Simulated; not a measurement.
# Ga_Mg in Sr2MgMoO6 (I4/m), charge 0

One charge state (0) of a substitutional impurity in Sr2MgMoO6 (I4/m), run in a cell of 40 host atoms with 1 Mg taken out and 1 Ga put in.

Program: an electronic-structure code. Level of theory: plane-wave PAW DFT, LDA; relaxation and single points of a defect supercell. Results are calculated unless marked as measured.

## (1) The starting structure

The cell holds 40 atoms: 8 Sr, 3 Mg, 1 Ga, 4 Mo and 24 O. Its edges and angles: a = 7.732 Å, b = 7.732 Å, c = 7.870 Å, α = 90.0°, β = 90.0°, γ = 90.0°. It derives from Sr2MgMoO6 (space group I4/m). Nearest the centre at fractional (0.500, 0.500, 0.500): Ga12 at 0.00 Å, O34 at 2.02 Å, O39 at 2.02 Å, O29 at 2.02 Å, O28 at 2.02 Å, O24 at 2.03 Å, O20 at 2.03 Å, Sr1 at 3.37 Å.

Screening for the image-charge correction: ε∞ = (4.87, 4.87, 4.93), ε0 = (22.91, 22.91, 19.23), computed on the host (DFPT, PBEsol, on the LDA cell), and a cell off the functional's own equilibrium shifts the ionic part.

The cell's shortest repeat is 7.7 Å.

Spin is on, and the cell's moment is fixed at 1 μB.

## (2) Relaxation, LDA

Each atom starts 0.05 Å or so off its site in a random direction: a symmetric start keeps its symmetry, and would miss off-centre moves and Jahn–Teller distortions. Forces are taken at the zone centre alone. The electron count is odd, so at least one spin is unpaired; this run locks the moment at 1 μB.

A first try with fixed occupations did not converge (80 cycles in all, 22 s). This run has a Fermi–Dirac width of 0.01 eV.

q0_M1.relax_smeared/input.yaml

```yaml
crystal:
  lattice:
    - [5.46765979, 5.46765979, 0.0]
    - [-5.46765979, 5.46765979, 0.0]
    - [0.0, 0.0, 7.87005117]
  atoms:
    - { symbol: Sr, position: [0.25, 0.25, 0.25] }
    - { symbol: Sr, position: [0.25, 0.75, 0.75] }
    - { symbol: Sr, position: [0.75, 0.25, 0.75] }
    - { symbol: Sr, position: [0.75, 0.75, 0.25] }
    - { symbol: Sr, position: [0.25, 0.25, 0.75] }
    - { symbol: Sr, position: [0.25, 0.75, 0.25] }
    - { symbol: Sr, position: [0.75, 0.25, 0.25] }
    - { symbol: Sr, position: [0.75, 0.75, 0.75] }
    - { symbol: Mg, position: [0.0, 0.0, 0.5] }
    - { symbol: Mg, position: [0.0, 0.5, 0.0] }
    - { symbol: Mg, position: [0.5, 0.0, 0.0] }
    - { symbol: Ga, position: [0.5, 0.5, 0.5] }
    - { symbol: Mo, position: [0.0, 0.0, 0.0] }
    - { symbol: Mo, position: [0.0, 0.5, 0.5] }
    - { symbol: Mo, position: [0.5, 0.0, 0.5] }
    - { symbol: Mo, position: [0.5, 0.5, 0.0] }
    - { symbol: O, position: [0.0, 0.0, 0.75788614] }
    - { symbol: O, position: [0.0, 0.5, 0.25788614] }
    - { symbol: O, position: [0.5, 0.0, 0.25788614] }
    - { symbol: O, position: [0.5, 0.5, 0.75788614] }
    - { symbol: O, position: [0.0, 0.0, 0.24211386] }
    - { symbol: O, position: [0.0, 0.5, 0.74211386] }
    - { symbol: O, position: [0.5, 0.0, 0.74211386] }
    - { symbol: O, position: [0.5, 0.5, 0.24211386] }
    - { symbol: O, position: [0.25818293, 0.04199484, 0.5] }
    - { symbol: O, position: [0.25818293, 0.54199484, 0.0] }
    - { symbol: O, position: [0.75818293, 0.04199484, 0.0] }
    - { symbol: O, position: [0.75818293, 0.54199484, 0.5] }
    - { symbol: O, position: [0.24181707, 0.45800516, 0.5] }
    - { symbol: O, position: [0.24181707, 0.95800516, 0.0] }
    - { symbol: O, position: [0.74181707, 0.45800516, 0.0] }
    - { symbol: O, position: [0.74181707, 0.95800516, 0.5] }
    - { symbol: O, position: [0.45800516, 0.25818293, 0.0] }
    - { symbol: O, position: [0.45800516, 0.75818293, 0.5] }
    - { symbol: O, position: [0.95800516, 0.25818293, 0.5] }
    - { symbol: O, position: [0.95800516, 0.75818293, 0.0] }
    - { symbol: O, position: [0.04199484, 0.24181707, 0.0] }
    - { symbol: O, position: [0.04199484, 0.74181707, 0.5] }
    - { symbol: O, position: [0.54199484, 0.24181707, 0.5] }
    - { symbol: O, position: [0.54199484, 0.74181707, 0.0] }
  host:
    repeats: [1, 1, 1]
    atoms:
      - { symbol: Sr, position: [0.25, 0.25, 0.25] }
      - { symbol: Sr, position: [0.25, 0.75, 0.75] }
      # ... 38 more atoms of the perfect host
basis:
  ecutwfc: 420
  xc_grid: 2
hamiltonian:
  xc: lda
  pseudopotentials: { kind: paw, paw: { folder: soft_1 }, xc_functional: pbe }
kpoints:
  mp_grid: { grid: [1, 1, 1] }
magnetization:
  spin_polarized: true
  initial_magnetization: 1
  spin_locking: { lock_magnetization: hard }
scf:
  occupations: { method: fermi_dirac, width: 0.01 }
  max_iter: 80
output:
  forces: true
  charged_corrections:
    epsilon: [4.87, 4.87, 4.93]
    static_epsilon: [22.91, 22.91, 19.23]
    defect_position: [0.5, 0.5, 0.5]
relax:
  f_tol: 0.03
  max_steps: 80
  random_displacement: { amplitude: 0.05, seed: 2984 }
checkpoint:
  write: "../q0_M1.relax_smeared.run"
  compress: false
  write_wavefunctions: true
  write_every: 100000
```

Started as:

```bash
> dft run input.yaml --threads 4 --pin off --max-ram 15073MiB --backend cpu --events-out ev --progress --plain --runs-dir out
```

Numbers of over 12 decimals in the logs are rounded to 6 here.

Log:

```text
[... repeated set-up lines and file paths are left out, and long positions are rounded to six places ...]
Engine: dft, aarch64-unknown-linux-gnu
Pseudopotentials: kind: paw
Pseudopotential: Sr, paw, valence charge 10, recommended cutoff 420 eV (normal), soft_1/Sr.paw
Pseudopotential: Mg, paw, valence charge 10, recommended cutoff 420 eV (normal), soft_1/Mg.paw
Pseudopotential: Ga, paw, valence charge 13, recommended cutoff 420 eV (normal), soft_1/Ga.paw
Pseudopotential: Mo, paw, valence charge 14, recommended cutoff 420 eV (normal), soft_1/Mo.paw
Pseudopotential: O, paw, valence charge 6, recommended cutoff 420 eV (normal), soft_1/O.paw
Functional definition: SPW92
  exchange = slater_x
  correlation = pw_c
Crystal: 40 atoms, lattice volume = 470.555 Å³
Basis set: ecut = 420 eV, 9167 PW (Γ), exchange–correlation on 108×108×108 points (8 copies of the dense FFT grid, shifted against one another)
Bands: 202, of which v1, the nominal top of the filled ones, is band 162 counted from 1 (161 counted from 0)
Symmetry: 1 space group operations
k-points: 1
Non-local potential: Sr, projectors of the file, l = 0: 3, l = 1: 2, l = 2: 2
Non-local potential: Mg, projectors of the file, l = 0: 3, l = 1: 2, l = 2: 1
Non-local potential: Ga, projectors of the file, l = 0: 2, l = 1: 2, l = 2: 3, l = 3: 1
Non-local potential: Mo, projectors of the file, l = 0: 3, l = 1: 2, l = 2: 2, l = 3: 1
Non-local potential: O, projectors of the file, l = 0: 2, l = 1: 2, l = 2: 1
PAW form: soft (Blöchl's): semilocal exchange-correlation on the pseudo side does not see the compensation charge
PAW frozen core: Sr, regenerated for the run's functional, and the local potential with it (the file was generated under x = pbe(κ = 0.804, μ = 0.219515), c = pbe(β = 0.066725))
PAW frozen core: Mg, regenerated for the run's functional, and the local potential with it (the file was generated under x = pbe(κ = 0.804, μ = 0.219515), c = pbe(β = 0.066725))
PAW frozen core: Ga, regenerated for the run's functional, and the local potential with it (the file was generated under x = pbe(κ = 0.804, μ = 0.219515), c = pbe(β = 0.066725))
PAW frozen core: Mo, regenerated for the run's functional, and the local potential with it (the file was generated under x = pbe(κ = 0.804, μ = 0.219515), c = pbe(β = 0.066725))
PAW frozen core: O, regenerated for the run's functional, and the local potential with it (the file was generated under x = pbe(κ = 0.804, μ = 0.219515), c = pbe(β = 0.066725))
PAW one-centre angular grid: Sr, 110 points (default); XC on 64 Gauss nodes
PAW one-centre angular grid: Mg, 110 points (default); XC on 64 Gauss nodes
PAW one-centre angular grid: Ga, 590 points (default); XC on 64 Gauss nodes
PAW one-centre angular grid: Mo, 590 points (default); XC on 64 Gauss nodes
PAW one-centre angular grid: O, 110 points (default); XC on 64 Gauss nodes
Initial density: superposition of atomic densities (chi_scale 0.1, normalization cell, long waves kept (reshape's long-wave potential 0.03 eV rms))
Starting moments: Σ|m| = 1 μB on 40 of 40 sites
Initial wavefunctions: pseudopotential atomic-orbital guess
Functional: x = slater, c = lda
SCF iter   1: F=—  HF=-69672.481823 eV  |F-HF|=—  |Δ(HF+E_count)|=         —  Δρ=4.53e-2 (↑4.43e-2 ↓4.53e-2)  dr2=6.54e1  dr2_m=2.33e-2  M=1.000 μB ∫|m|=1.007 μB  β_m=0.30  ethr=3.10e-3  ⟨swp⟩=12.0  Hψ=2404  notcnv=0  defer=17
preconditioner: auto → Resta (q_TF=auto, 2.562 Å⁻¹)  ε∞=5.0  [insulator: Δε(μ)=0.026 eV  Ē_g=13.569 eV  σ=0.010 eV  W_gap=0.56  n_scr=130 (ndim 8)  ℏωp=27.1 eV  f_vac=0.000  D(μ)=41.99/eV (n_scr^D=494)  ε∞_Penn≈5.0]
spin=Collinear: Resta preconditioning applied to the charge; magnetization (m = ρ↑ − ρ↓) channel mixes plain (no charge-response kernel on spin).
SCF iter   2: F=—  HF=-69682.912821 eV  |F-HF|=—  |Δ(HF+E_count)|=    1.04e1  Δρ=2.96e-2 (↑2.64e-2 ↓2.96e-2)  dr2=2.54e1  dr2_m=3.24e-2  M=1.000 μB ∫|m|=1.014 μB  β_m=0.53  ethr=3.10e-3  ⟨swp⟩=3.0  Hψ=763  notcnv=0  defer=66
SCF iter   3: F=—  HF=-69709.529801 eV  |F-HF|=—  |Δ(HF+E_count)|=    2.66e1  Δρ=9.77e-3 (↑9.38e-3 ↓9.77e-3)  dr2=1.78e0  dr2_m=6.77e-3  M=1.000 μB ∫|m|=1.030 μB  β_m=0.64  ethr=3.10e-3  ⟨swp⟩=3.0  Hψ=724  notcnv=0  defer=66
SCF iter   4: F=—  HF=-69710.705317 eV  |F-HF|=—  |Δ(HF+E_count)|=    1.18e0  Δρ=3.74e-3 (↑3.74e-3 ↓3.48e-3)  dr2=1.99e-1  dr2_m=1.63e-3  M=1.000 μB ∫|m|=1.067 μB  β_m=0.80  ethr=5.50e-4  ⟨swp⟩=4.0  Hψ=701  notcnv=0  defer=62
SCF iter   5: F=—  HF=-69710.806432 eV  |F-HF|=—  |Δ(HF+E_count)|=         —  Δρ=1.23e-3 (↑1.23e-3 ↓1.20e-3)  dr2=3.34e-2  dr2_m=3.01e-4  M=1.000 μB ∫|m|=1.076 μB  β_m=0.80  ethr=6.17e-5  ⟨swp⟩=3.5  Hψ=755  notcnv=0  defer=62
Mixer restart at iter 5: flushing history
SCF iter   6: F=—  HF=-69710.802396 eV  |F-HF|=—  |Δ(HF+E_count)|=   4.04e-3  Δρ=8.12e-4 (↑8.12e-4 ↓7.96e-4)  dr2=1.85e-2  dr2_m=2.87e-5  M=1.000 μB ∫|m|=1.077 μB  β_m=0.67  ethr=1.03e-5  ⟨swp⟩=3.0  Hψ=682  notcnv=0  defer=62
SCF iter   7: F=—  HF=-69710.793467 eV  |F-HF|=—  |Δ(HF+E_count)|=   8.93e-3  Δρ=3.98e-4 (↑3.98e-4 ↓3.70e-4)  dr2=8.13e-3  dr2_m=3.00e-5  M=1.000 μB ∫|m|=1.077 μB  β_m=0.83  ethr=5.74e-6  ⟨swp⟩=3.0  Hψ=678  notcnv=0  defer=62
SCF iter   8: F=—  HF=-69710.791910 eV  |F-HF|=—  |Δ(HF+E_count)|=   1.56e-3  Δρ=2.00e-4 (↑2.00e-4 ↓1.70e-4)  dr2=1.69e-3  dr2_m=1.47e-5  M=1.000 μB ∫|m|=1.077 μB  β_m=0.83  ethr=2.52e-6  ⟨swp⟩=2.5  Hψ=595  notcnv=0  defer=62
SCF iter   9: F=—  HF=-69710.791692 eV  |F-HF|=—  |Δ(HF+E_count)|=   2.18e-4  Δρ=8.25e-5 (↑8.25e-5 ↓7.49e-5)  dr2=4.94e-4  dr2_m=1.50e-6  M=1.000 μB ∫|m|=1.077 μB  β_m=0.92  ethr=5.23e-7  ⟨swp⟩=2.0  Hψ=535  notcnv=0  defer=62
SCF iter  10: F=—  HF=-69710.791578 eV  |F-HF|=—  |Δ(HF+E_count)|=   1.14e-4  Δρ=5.79e-5 (↑5.79e-5 ↓3.60e-5)  dr2=9.63e-5  dr2_m=2.56e-6  M=1.000 μB ∫|m|=1.077 μB  β_m=0.96  ethr=1.53e-7  ⟨swp⟩=2.0  Hψ=578  notcnv=0  defer=62
SCF iter  11: F=—  HF=-69710.791592 eV  |F-HF|=—  |Δ(HF+E_count)|=   1.32e-5  Δρ=2.73e-5 (↑2.73e-5 ↓1.74e-5)  dr2=2.59e-5  dr2_m=4.96e-7  M=1.000 μB ∫|m|=1.076 μB  β_m=0.98  ethr=2.98e-8  ⟨swp⟩=2.5  Hψ=676  notcnv=0  defer=62
SCF iter  12: F=—  HF=-69710.791586 eV  |F-HF|=—  |Δ(HF+E_count)|=   5.22e-6  Δρ=1.63e-5 (↑1.63e-5 ↓7.10e-6)  dr2=3.63e-6  dr2_m=2.61e-7  M=1.000 μB ∫|m|=1.076 μB  β_m=0.99  ethr=8.03e-9  ⟨swp⟩=2.0  Hψ=546  notcnv=0  defer=62
SCF iter  13: F=—  HF=-69710.791586 eV  |F-HF|=—  |Δ(HF+E_count)|=   3.76e-8  Δρ=7.82e-6 (↑7.82e-6 ↓4.52e-6)  dr2=1.08e-6  dr2_m=4.67e-8  M=1.000 μB ∫|m|=1.076 μB  β_m=0.99  ethr=1.12e-9  ⟨swp⟩=2.0  Hψ=722  notcnv=0  defer=62
[...]
SCF iter  12: F=—  HF=-69711.928855 eV  |F-HF|=—  |Δ(HF+E_count)|=  3.20e-10  Δρ=4.19e-7 (↑4.19e-7 ↓1.87e-7)  dr2=1.51e-9  dr2_m=1.86e-10  M=1.000 μB ∫|m|=1.088 μB  β_m=0.99  ethr=1.58e-12  ⟨swp⟩=2.0  Hψ=694  notcnv=0  defer=63
SCF iter  13: F=-69711.928855 eV  HF=-69711.928855 eV  |F-HF|=2.13e-8  |Δ(HF+E_count)|=   2.02e-9  Δρ=1.35e-6 (↑1.35e-6 ↓3.12e-7)  dr2=2.39e-8  dr2_m=1.61e-9  M=1.000 μB ∫|m|=1.088 μB  ethr=1.00e-12  ⟨swp⟩=1.0  Hψ=1131  notcnv=0
SCF 5 converged in 13 iterations: F = -69711.928855 eV  dr2 = 2.39e-8
relax step   5: F+E_penalty+E_count = -69711.92885516 eV  Δ(F+E_penalty+E_count) = -1.417e-3 eV  max|allowed force component| = 6.322e-3 eV/Å  Δτ_max = 0.0082 Å  (13 SCF iters, accepted)
NSCF: frozen V_eff on 1 k-points
the band table was solved once a step of the walk had ended and its energy, with any forces and stress, was formed, with the checks that follow a solve (1825 applications of the Hamiltonian). They found nothing against the state; [...]
SCF converged after 13 iterations
Stability checked in part: among states of this total moment the steps that led to this state did not find it unstable. No probe was made; neither looks for a lower state of another moment (fixed_total_moment; see scf.lower_state_search)
Magnetization: 1.0000 μB (162.0000 up, 161.0000 down)
Absolute magnetization: 1.0929 μB (∫|ρ↑−ρ↓|, with the PAW one-centre terms)
Spin contamination: 0.0015 ħ² per cell (⟨S²⟩ above its minimum at these occupations)
Per-site moments (μB) at R_I (Å): [(0.00152127, 1.035064), (0.00151216, 1.033289), (0.00152954, 1.037563), [... 37 left out ...]
Free energy (F): -69711.928855 eV
Harris-Foulkes:  -69711.928855 eV  (|F-HF|=2.13e-8)
Internal energy: -69711.914942 eV  (E = F + TS)
E sigma→0 (E₀):  -69711.921899 eV
Entropy (-TS):   -0.013913 eV (-0.348 meV/atom)
Fermi energy:    11.791998 (↑ 11.791998, ↓ 10.737558) eV
--- Per-component energies (eV) ---
  E_band       = -1815.533783
  E_kinetic    = 7947.810188
  E_local      = -22417.934221  (includes V_loc(G=0)·N_el)
  E_nonlocal   = 4294.450013
  E_hartree    = 7734.544147
  E_xc         = -3945.423478
  E_vxc        = -4485.765385  (∫ρ·V_xc dr)
  E_paw        = -39538.103665  (= ΣΔE_a)
  E_vpaw       = -2623.202131  (= ΣTr[D̂ρ^β])
  E_aug_tail   = 0.018797  (compensation charges beyond the density's cutoff)
  E_ewald      = -23796.027099
  E_core_change = 8.750376  (= ΣΔE_core)
  E_smearing   = -0.013913  (= −TS)
  E_closure    = 0.000000  (closes the sum)
  Σ components = -69711.928855   (vs F -69711.928855, Δ=0.00e0)
--- Forces (eV/Å), atoms counted from 1 ---
  atom   1  Sr     0.00009196    -0.00006174     0.00266371
  atom   2  Sr    -0.00014559     0.00118978    -0.00253799
  atom   3  Sr     0.00000434    -0.00086560    -0.00339010
  atom   4  Sr    -0.00047071    -0.00058933     0.00300710
  atom   5  Sr    -0.00097399    -0.00033163    -0.00247818
  atom   6  Sr     0.00024765     0.00171620     0.00342876
  atom   7  Sr     0.00024749    -0.00117562     0.00282624
  atom   8  Sr     0.00054697     0.00002886    -0.00263851
  atom   9  Mg    -0.00006168     0.00022121     0.00078868
  atom  10  Mg     0.00018071    -0.00058781     0.00029144
  atom  11  Mg     0.00035451    -0.00032930    -0.00055631
  atom  12  Ga    -0.00031139    -0.00043582    -0.00087307
  atom  13  Mo     0.00014568     0.00059170    -0.00033005
  atom  14  Mo    -0.00049506     0.00010212    -0.00020011
  atom  15  Mo    -0.00006771    -0.00016099    -0.00023957
  atom  16  Mo     0.00193833    -0.00044111     0.00058186
  atom  17  O     -0.00031034    -0.00077020     0.00170862
  atom  18  O      0.00080388     0.00101497     0.00202295
  atom  19  O     -0.00047884     0.00046488    -0.00106259
  atom  20  O      0.00055307     0.00065664     0.00547454
  atom  21  O     -0.00025828    -0.00058140    -0.00205767
  atom  22  O      0.00020294    -0.00022412     0.00041264
  atom  23  O      0.00031731     0.00119161     0.00003399
  atom  24  O     -0.00033297    -0.00038657    -0.00632179
  atom  25  O      0.00120411    -0.00210002     0.00016778
  atom  26  O      0.00031889     0.00191600    -0.00052798
  atom  27  O      0.00380705     0.00183011     0.00081271
  atom  28  O     -0.00333071    -0.00518247    -0.00067085
  atom  29  O      0.00291645     0.00533730     0.00096003
  atom  30  O     -0.00485573    -0.00215158    -0.00067445
  atom  31  O      0.00024348    -0.00090323     0.00101026
  atom  32  O     -0.00011875     0.00217966    -0.00053043
  atom  33  O     -0.00040840    -0.00150973     0.00030572
  atom  34  O      0.00438929    -0.00406615     0.00060553
  atom  35  O      0.00227500     0.00035328    -0.00047340
  atom  36  O     -0.00155833     0.00345482    -0.00032044
  atom  37  O      0.00160916    -0.00467312    -0.00075647
  atom  38  O     -0.00259168    -0.00000090    -0.00017673
  atom  39  O     -0.00544158     0.00313977    -0.00045368
  atom  40  O     -0.00018599     0.00213695     0.00016775
  max |Σ_I F_I| component: 2.62e-6 eV/Å
--- Band table (eV) ---
  k-point 0 ↑: bands = ["-61.7298", "-61.6154", "-61.6141", "-51.7780", [... 194 left out ...] "18.1072", "18.1520", "18.1521", "18.2916"]
  k-point 0 ↓: bands = ["-61.7298", "-61.6152", "-61.6140", "-51.6973", [... 194 left out ...] "18.1537", "18.1538", "18.1571", "18.3117"]
--- Relaxed structure (5 steps of the walk, 5 accepted, 0 SCFs on fresh bases) ---
  F+E_penalty+E_count = -69711.92885516 eV   max|allowed force component| = 6.322e-3 eV/Å
  atoms:
    - { symbol: Sr, position: [0.249425, 0.249048, 0.247877] }
    - { symbol: Sr, position: [0.248902, 0.750387, 0.751301] }
    - { symbol: Sr, position: [0.750844, 0.249482, 0.751457] }
    - { symbol: Sr, position: [0.750410, 0.750934, 0.247788] }
    - { symbol: Sr, position: [0.249325, 0.249454, 0.751421] }
    - { symbol: Sr, position: [0.248790, 0.750877, 0.247746] }
    - { symbol: Sr, position: [0.750735, 0.250020, 0.247890] }
    - { symbol: Sr, position: [0.750254, 0.751347, 0.751334] }
    - { symbol: Mg, position: [-0.000162, 0.000198, 0.499597] }
    - { symbol: Mg, position: [-0.000178, 0.500200, -0.000413] }
    - { symbol: Mg, position: [0.499836, 0.000195, -0.000379] }
    - { symbol: Ga, position: [0.499840, 0.500188, 0.499610] }
    - { symbol: Mo, position: [-0.000147, 0.000207, -0.000393] }
    - { symbol: Mo, position: [-0.000173, 0.500181, 0.499596] }
    - { symbol: Mo, position: [0.499825, 0.000175, 0.499610] }
    - { symbol: Mo, position: [0.499820, 0.500211, -0.000398] }
    - { symbol: O, position: [-0.001413, 0.000535, 0.756867] }
    - { symbol: O, position: [-0.001203, 0.500490, 0.257506] }
    - { symbol: O, position: [0.498522, 0.000478, 0.257556] }
    - { symbol: O, position: [0.498740, 0.500509, 0.749649] }
    - { symbol: O, position: [0.001149, -0.000105, 0.242351] }
    - { symbol: O, position: [0.000797, 0.499911, 0.741668] }
    - { symbol: O, position: [0.501100, -0.000158, 0.741678] }
    - { symbol: O, position: [0.500888, 0.499891, 0.249559] }
    - { symbol: O, position: [0.259512, 0.042633, 0.500776] }
    - { symbol: O, position: [0.258420, 0.545018, 0.000435] }
    - { symbol: O, position: [0.758417, 0.046023, 0.000729] }
    - { symbol: O, position: [0.750251, 0.544327, 0.500506] }
    - { symbol: O, position: [0.249396, 0.456068, 0.498682] }
    - { symbol: O, position: [0.241277, 0.954323, -0.001509] }
    - { symbol: O, position: [0.741220, 0.455350, -0.001267] }
    - { symbol: O, position: [0.740155, 0.957823, 0.498463] }
    - { symbol: O, position: [0.455013, 0.258816, -0.000595] }
    - { symbol: O, position: [0.455706, 0.750639, 0.499368] }
    - { symbol: O, position: [0.957430, 0.259878, 0.499391] }
    - { symbol: O, position: [0.954006, 0.758779, -0.000580] }
    - { symbol: O, position: [0.045705, 0.241625, -0.000194] }
    - { symbol: O, position: [0.042211, 0.740513, 0.499807] }
    - { symbol: O, position: [0.543976, 0.249746, 0.499850] }
    - { symbol: O, position: [0.544685, 0.741560, -0.000187] }
```

The job ended after 35 s (4 threads of Arm Neoverse V2, shared host; peak memory 0.89 GiB; 2.1 min of CPU time).

[end of part 1 of 2]

[Logs are printed without paths, hosts, clocks, repeated set-up lines and the standing remarks that a program may print on its own settings, such as how far it seeks lower states.]

[Hosts, paths, dates, database ids (printed as entryN), source tags and the programs' standing remarks are cut or masked in the printed files.]

[A defect's name tells the site on which it was built; relaxed atoms can leave that site.]

[For some hosts the program warned that the k-mesh of the response run may be too coarse for force constants and the static dielectric constant; such warnings are not shown here.]
